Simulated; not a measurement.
# Charge state 0 of V_Cl in SrClF (P4/nmm), part 2 of 2

Aim: the structure, spin and electronic states of V_Cl in SrClF (P4/nmm) with charge 0. The model is a cell of 24 host atoms with 1 Cl taken out.

Plane-wave PAW DFT, LDA; relaxation and single points of a defect supercell.

So far: The starting structure; Relaxing the atoms, LDA.

## (3) Single point on the relaxed structure

Level of this step: plane-wave PAW DFT, LDA; single point of a neutral defect supercell on the structure relaxed with LDA.

Defect states can disperse in a cell of this size, so the energy is taken again at a 2×2×2 shifted mesh, on the relaxed structure. This run also reports how far each state near the gap is spread, and the spin density at the nuclei.

The sampling is now a 2×2×2 shifted mesh.

Contents of q0_M1.point/input.yaml:

```yaml
crystal:
  checkpoint: "../q0_M1.relax_smeared.run"
  host: checkpoint
basis:
  ecutwfc: 420
  xc_grid: 2
hamiltonian:
  xc: lda
kpoints:
  mp_grid: { grid: [2, 2, 2], shift: [0.5, 0.5, 0.5] }
magnetization:
  spin_polarized: true
  initial_magnetization: 1
  spin_locking: { lock_magnetization: hard }
scf:
  occupations: { method: fermi_dirac, width: 0.01 }
  max_iter: 100
output:
  forces: true
  eigenvalues: true
  charged_corrections:
    epsilon: [3.08, 3.08, 3.02]
    static_epsilon: [7.75, 7.75, 7.61]
    defect_position: [0.321948, 0.571948, 0.25]
  eigenstates: { localisation: true }
  populations: true
  efg: {}
  band_densities: [{ bands: [v1, v1] }, { bands: [c1, c1] }]
  write_density: true
  write_potential: true
  volumetric_format: npy
checkpoint:
  write: "../q0_M1.point.run"
  compress: false
  write_wavefunctions: false
  write_every: 100000
```

Command:

```sh
> dft run input.yaml --threads 4 --pin off --max-ram 7536MiB --backend cpu --events-out ev --progress --plain --runs-dir out
```

Numbers of over 12 decimals in the logs are rounded to 6 here.

The log of the run:

```text
[...]
crystal.checkpoint: the structure is that of <dir>, a `relax` run, at its step 5: its result, under lda at a charge of 0 e; 23 atoms read, 0 with a starting moment; no density is read with it (checkpoint.read); crystal.structure_sha256 for this input is
Sr: output.efg is read without spin–orbit coupling, which moves field gradients at and beside such atoms by some per cent and up to a factor of two; PAW files take it under magnetization.noncollinear and magnetization.spin_orbit
[...]
Crystal: 23 atoms, lattice volume = 439.038 Å³
Basis set: ecut = 420 eV, 8603 PW (Γ), exchange–correlation on 120×120×120 points (8 copies of the dense FFT grid, shifted against one another)
Bands: 116, of which v1, the nominal top of the filled ones, is band 93 counted from 1 (92 counted from 0)
Symmetry: 1 space group operations
[...]
k-points: 4 of 8 (time reversal used)
[...]
Starting moments: Σ|m| = 1 μB on 23 of 23 sites
[...]
SCF iter   1: F=—  HF=-41297.428561 eV  |F-HF|=—  |Δ(HF+E_count)|=         —  Δρ=8.63e-2 (↑8.63e-2 ↓8.44e-2)  dr2=1.29e2  dr2_m=3.82e-2  M=1.000 μB ∫|m|=1.018 μB  β_m=0.30  ethr=3.10e-3  ⟨swp⟩=10.8  Hψ=5686  notcnv=0  defer=36
[...]
SCF iter  11: F=-41266.519044 eV  HF=-41266.519044 eV  |F-HF|=6.22e-8  |Δ(HF+E_count)|=   2.38e-9  Δρ=2.59e-6 (↑2.53e-6 ↓2.59e-6)  dr2=7.22e-8  dr2_m=1.82e-11  M=1.000 μB ∫|m|=1.007 μB  ethr=5.41e-11  ⟨swp⟩=22.6  Hψ=9453  notcnv=0
SCF 1 converged in 11 iterations: F = -41266.519044 eV  dr2 = 7.22e-8
[...]
SCF converged after 11 iterations
[...]
Magnetization: 1.0000 μB (93.0000 up, 92.0000 down)
Absolute magnetization: 1.0057 μB (∫|ρ↑−ρ↓|, with the PAW one-centre terms)
[...]
Per-site moments (μB) at R_I (Å): [(0.014870, 1.002438), (0.014864, 1.002387), (0.014855, 1.002374), [... 20 left out ...]
Free energy (F): -41266.519044 eV
[...]
Internal energy: -41266.519044 eV  (E = F + TS)
E sigma→0 (E₀):  -41266.519044 eV
Fermi energy:    9.722251 (↑ 10.005084, ↓ 7.262621) eV
[...]
--- Forces (eV/Å), atoms counted from 1 ---
  atom   1  Sr     0.08490058     0.08511554    -0.02819022
  atom   2  Sr    -0.08573053     0.08440714    -0.02807726
  atom   3  Sr     0.08448518    -0.08459339    -0.02887922
  atom   4  Sr    -0.08441652    -0.08426330    -0.02872864
  atom   5  Sr    -0.00053130    -0.00088385     0.07864878
  [... 6 atoms left out ...]
  atom  12  Cl    -0.02975143     0.02887212    -0.03719456
  [... 4 atoms left out ...]
  atom  17  F      0.00040274    -0.08687797     0.06321207
  [... 1 atom left out ...]
  atom  19  F     -0.00047871     0.08777084     0.06337047
  [... 2 atoms left out ...]
  atom  22  F      0.08740276     0.00007061     0.06329494
  atom  23  F     -0.08782399    -0.00001024     0.06356161
  max |Σ_I F_I| component: 1.81e-5 eV/Å
--- PAW observables at the nuclei: V_zz in 10²¹ V/m², potentials from the cell's mean, atoms counted from 1 ---
  atom   1  Sr V_zz =    +0.955840   η = 0.3176   by run symmetry: allowed
            electrostatic potential = -5509.129937 V   contact ρ = 399263.365130 e/Å³   contact ρ_s (e/Å³): all electrons +0.945545, valence +0.938893
  atom   2  Sr V_zz =    +0.956256   η = 0.3179   by run symmetry: allowed
[...]
atom   3  Sr V_zz =    +0.957648   η = 0.3171   by run symmetry: allowed
[...]
atom   4  Sr V_zz =    +0.959685   η = 0.3137   by run symmetry: allowed
[...]
atom   5  Sr V_zz =    +2.251664   η = 0.0024   by run symmetry: allowed
[...]
atom  12  Cl V_zz =    -1.703068   η = 0.3795   by run symmetry: allowed
[...]
atom  17  F  V_zz =    +0.670034   η = 0.0493   by run symmetry: allowed
[...]
atom  19  F  V_zz =    +0.667412   η = 0.0578   by run symmetry: allowed
[...]
atom  22  F  V_zz =    +0.669751   η = 0.0572   by run symmetry: allowed
[...]
atom  23  F  V_zz =    +0.670299   η = 0.0547   by run symmetry: allowed
[...]
--- Band table (eV; the first three rows and the last of 8) ---
[...]
[... further k-points left out ...]
--- Löwdin populations: 23 sites ---
  site symbol       q [e]    m [muB]
     0     Sr      8.3816     0.0821
     1     Sr      8.3816     0.0820
     2     Sr      8.3816     0.0820
     3     Sr      8.3815     0.0820
     4     Sr      8.3953     0.0933
  [... 6 atoms left out ...]
    11     Cl      7.6827     0.0071
  [... 4 atoms left out ...]
    16      F      7.7660     0.0048
  [... 1 atom left out ...]
    18      F      7.7659     0.0048
  [... 2 atoms left out ...]
    21      F      7.7659     0.0048
    22      F      7.7660     0.0048
  spilling = 0.011632 (of n_electrons = 185.000000)
--- Band densities, each state counted as filled ---
  window                                       electrons  max residual (eV)  cut levels
  bands: [v1, v1]                    1.000000 + 1.000000             3.5e-4           0
  bands: [c1, c1]                    1.000000 + 1.000000             3.2e-4           2
```

Run time: 19 s. Hardware: 4 threads of Intel Xeon Platinum 8488C (Sapphire Rapids), shared host; peak memory 1.4 GiB; 68 s of CPU time.

Under LDA at a 2×2×2 shifted mesh the largest force component on this structure is 0.09 eV/Å.

From eigenstates.tsv, first k-point; energies on the run's zero. The participation number counts the atoms that a state is spread over, of 23; bands count from 0.

| spin | band | energy (eV) | occupation | participation | largest share on | share |
| --- | --- | --- | --- | --- | --- | --- |
| down | 86 | 4.295 | 1.00 | 7.9 | Cl11 | 0.18 |
| down | 87 | 4.420 | 1.00 | 7.7 | Cl10 | 0.25 |
| down | 88 | 4.433 | 1.00 | 6.5 | Cl9 | 0.23 |
| down | 89 | 4.439 | 1.00 | 6.2 | Cl9 | 0.24 |
| down | 90 | 4.444 | 1.00 | 6.1 | Cl11 | 0.32 |
| down | 91 | 4.445 | 1.00 | 6.1 | Cl9 | 0.32 |
| down | 92 | 10.296 | 0.00 | 12.6 | Sr5 | 0.13 |
| down | 93 | 11.777 | 0.00 | 13.1 | Sr2 | 0.13 |
| down | 94 | 11.777 | 0.00 | 13.1 | Sr1 | 0.13 |
| down | 95 | 12.124 | 0.00 | 13.6 | Sr5 | 0.18 |
| down | 96 | 12.338 | 0.00 | 16.7 | Sr5 | 0.11 |
| up | 87 | 4.414 | 1.00 | 7.6 | Cl10 | 0.25 |
| up | 88 | 4.428 | 1.00 | 6.3 | Cl9 | 0.24 |
| up | 89 | 4.429 | 1.00 | 6.4 | Cl9 | 0.23 |
| up | 90 | 4.439 | 1.00 | 6.1 | Cl11 | 0.32 |
| up | 91 | 4.439 | 1.00 | 6.1 | Cl9 | 0.32 |
| up | 92 | 9.475 | 1.00 | 12.3 | Sr5 | 0.13 |
| up | 93 | 11.430 | 0.00 | 12.1 | Sr2 | 0.15 |
| up | 94 | 11.430 | 0.00 | 12.1 | Sr1 | 0.15 |
| up | 95 | 11.913 | 0.00 | 11.7 | Sr5 | 0.22 |
| up | 96 | 12.321 | 0.00 | 16.4 | Sr5 | 0.12 |
| up | 97 | 12.332 | 0.00 | 17.5 | Sr6 | 0.12 |

Under LDA at the first k-point of a 2×2×2 shifted mesh, the highest filled state is spin up, spread over 12 of 23 atoms, and the lowest empty one, 0.82 eV above it, is spin down, spread over 13 of 23 atoms.

Löwdin populations of the atoms near the centre, and their excess over far atoms of the same element, which can also hold differences between inequivalent host sites (the log counts sites from 0):

| atom | distance from the centre (Å) | electrons | excess |
| --- | --- | --- | --- |
| Sr5 | 3.00 | 8.395 | 0.061 |
| Sr3 | 3.03 | 8.382 | 0.047 |
| Sr4 | 3.03 | 8.382 | 0.047 |
| Sr1 | 3.04 | 8.382 | 0.047 |
| Sr2 | 3.05 | 8.382 | 0.047 |
| F19 | 3.10 | 7.766 | -0.001 |
| F23 | 3.10 | 7.766 | -0.001 |
| F22 | 3.11 | 7.766 | -0.001 |

The atoms' spheres hold 0.15 of the 1 μB, none over 0.02 μB.

Isotropic hyperfine couplings from the contact spin densities (Fermi contact term with core polarisation, no dipolar part), the largest:

| atom | isotope | distance from the centre (Å) | contact spin density (e/Å³) | A (MHz) |
| --- | --- | --- | --- | --- |
| F19 | 19F | 3.10 | 0.103 | 64.0 |
| F17 | 19F | 3.11 | 0.103 | 63.9 |
| F23 | 19F | 3.10 | 0.103 | 63.9 |
| F22 | 19F | 3.11 | 0.103 | 63.9 |
| Sr1 | 87Sr | 3.04 | 0.946 | -27.2 |
| Sr2 | 87Sr | 3.05 | 0.945 | -27.2 |
| Sr3 | 87Sr | 3.03 | 0.944 | -27.2 |
| Sr4 | 87Sr | 3.03 | 0.944 | -27.2 |
| Sr5 | 87Sr | 3.00 | 0.732 | -21.1 |
| F16 | 19F | 4.82 | 0.0296 | 18.5 |

Spin density in the ab plane at fractional z = 0.250, through the centre, with atoms of Sr and Cl within 0.45 Å of it.

Ten even steps from '_' (-0.01 × 1e-2 e/Å³) to '@' (3.96 × 1e-2 e/Å³), each cell a mean:
```
__..----__________________________________________
__________..______________________________________
____........______________________________________
____..____________________________________________
________..::::::....______________________________
______..--++++==--::....__________________________
____..::==**##**++==--::..________________..____..
____..--++##%%%%##**++--::..______________....____
____..--++##%%@@@@%%**++--..____________________..
____..--++##%%@@@@@@%%**==::______________________
____..--++##%%@@@@@@%%##++--..____________________
____..::++**##%%%%@@%%##**==..____________________
______::==****##########**==..__..________________
________--==++++++++++++==::____..________________
__________::------------::..__..__..--..__________
....________............______..__::--::__________
::==..__..__________________________....__________
..::..____________________________________________
__________________..__..__________________________
__________________________________________________
______________________..__________________________
______________________..__________________________
__________________________________________________
__..::::__________________________________________
```
Columns run along a (8.9 Å), rows up along b (8.9 Å). Atoms in or near the plane, at fractional coordinates: Sr at (0.15, 0.90), Sr at (0.65, 0.40), Sr at (0.10, 0.35), Sr at (0.60, 0.85), Cl at (0.82, 0.07), Cl at (0.42, 0.18), Cl at (0.93, 0.68).

Electrostatic potential energy in the ab plane at fractional z = 0.250, through the centre, with atoms of Sr and Cl within 0.45 Å of it. With pseudopotentials it is smooth inside the atoms' cores, unlike the true potential.

Ten even steps from '0' (-109 eV) to '9' (12 eV), each cell a mean:
```
9853479999999888999988999
9720048999998755789999999
9720027999998400379999999
9862258999998400168999999
9987789999998621379999999
9999999999999876789998778
8999999999999999999997556
7999999999999999999997545
7999999999999999999998655
9999999999999999999999877
9999999999999999999999999
9999999999999988889999999
9888999999999874468999999
8545899999999850016899999
6101589999999860005899999
6100389999999974126899999
8511589999999998778999999
9877899998779999999999999
9999999986557999999999999
9999999986456899999989999
9999999997557999998767899
9999999999878999998545799
9999999999999999998645699
9988899999999999999766799
```
Columns run along a (8.9 Å; values clipped at the 3rd and 97th percentile), rows up along b (8.9 Å). Atoms in or near the plane, at fractional coordinates: Sr at (0.15, 0.90), Sr at (0.65, 0.40), Sr at (0.10, 0.35), Sr at (0.60, 0.85), Cl at (0.82, 0.07), Cl at (0.42, 0.18), Cl at (0.93, 0.68).

Valence density in the ab plane at fractional z = 0.250, through the centre, with atoms of Sr and Cl within 0.45 Å of it. It is the smooth field of the valence electrons, not physical close to the nuclei.

Values in e/Å³, 13 rows by 16 columns, each cell a mean:
```
0.4 1.9 2.2 1.5 0.2 0.1 0.1 0.1 0.6 1.1 0.7 0.2 0.3 0.5 0.4 0.1
0.3 1.9 2.2 2.1 0.4 0.1 0.1 0.3 1.7 2.2 2.2 0.6 0.1 0.1 0.1 0.1
0.2 0.4 1.0 0.7 0.2 0.1 0.1 0.1 1.0 2.1 2.1 0.6 0.1 0.3 0.5 0.4
0.7 0.1 0.1 0.1 0.0 0.0 0.0 0.0 0.1 0.3 0.4 0.1 0.2 0.8 1.4 1.4
1.0 0.2 0.0 0.0 0.0 0.0 0.0 0.0 0.0 0.1 0.1 0.1 0.1 0.7 1.3 1.3
0.4 0.1 0.0 0.0 0.0 0.0 0.0 0.0 0.0 0.1 0.1 0.1 0.0 0.2 0.5 0.7
0.2 0.3 0.2 0.1 0.0 0.0 0.0 0.0 0.2 0.9 1.3 0.6 0.1 0.0 0.1 0.1
1.3 2.1 1.6 0.4 0.1 0.0 0.0 0.1 0.4 2.1 2.1 2.1 0.4 0.1 0.1 0.2
1.5 2.2 2.4 0.8 0.1 0.1 0.2 0.2 0.2 1.1 2.1 1.7 0.4 0.1 0.1 0.2
0.3 1.1 1.1 0.4 0.2 0.7 1.3 1.1 0.4 0.2 0.3 0.3 0.1 0.1 0.0 0.1
0.0 0.1 0.1 0.1 0.2 1.0 1.2 1.2 0.9 0.2 0.1 0.3 0.6 0.6 0.2 0.1
0.1 0.1 0.1 0.0 0.1 0.4 1.1 1.3 0.6 0.1 0.1 0.6 1.5 1.2 1.0 0.2
0.1 0.3 0.4 0.2 0.0 0.1 0.2 0.2 0.2 0.1 0.1 0.5 1.3 1.3 1.2 0.3
```
Columns run along a (8.9 Å), rows up along b (8.9 Å). Atoms in or near the plane, at fractional coordinates: Sr at (0.15, 0.90), Sr at (0.65, 0.40), Sr at (0.10, 0.35), Sr at (0.60, 0.85), Cl at (0.82, 0.07), Cl at (0.42, 0.18), Cl at (0.93, 0.68).

## (4) What came out

```yaml
charge: 0
total_moment: 1.00 μB, locked in the input
energy_gained_in_the_first_finished_relaxation_of_this_state_as_set_up: 0.38 eV, from the randomly displaced start
largest_displacement_from_the_ideal_sites: 0.03 Å
atoms_nearest_to_the_centre: Sr 3.00, Sr 3.03, Sr 3.03, Sr 3.04, Sr 3.05, F 3.10, F 3.10, F 3.11, F 3.11 Å
highest_filled_state_at_the_first_k_point: spin up, spread over 12 of 23 atoms
lowest_empty_state_at_the_first_k_point: 0.82 eV above it, spin down, spread over 13 of 23 atoms
largest_contact_hyperfine_coupling: 64 MHz (19F, F19)
```

In words: At charge 0 the cell relaxes by 0.38 eV from its start (a figure that depends in part on that start) in its first finished relaxation; after the last one (LDA) atoms stand up to 0.03 Å from the ideal sites; at the first k-point the highest filled state is spread over 12 of 23 atoms and the lowest empty one lies 0.82 eV above it. place-levels (LDA) holds charge 0 at 1 μB. The energy fell by 0.378 eV from the randomly displaced start; against the sites as typed, Cl13 ends farthest off, by 0.03 Å, once the mean shift is taken out. What this leaves open: the images are only 8.0 Å apart; LDA makes the gap too small and tends to spread out bound carriers.

[Logs are printed without paths, hosts, clocks, repeated set-up lines and the standing remarks that a program may print on its own settings, such as how far it seeks lower states.]

[Hosts, paths, dates, database ids (printed as entryN), source tags and the programs' standing remarks are cut or masked in the printed files.]

[A defect's name tells the site on which it was built; relaxed atoms can leave that site.]

[For some hosts the program warned that the k-mesh of the response run may be too coarse for force constants and the static dielectric constant; such warnings are not shown here.]
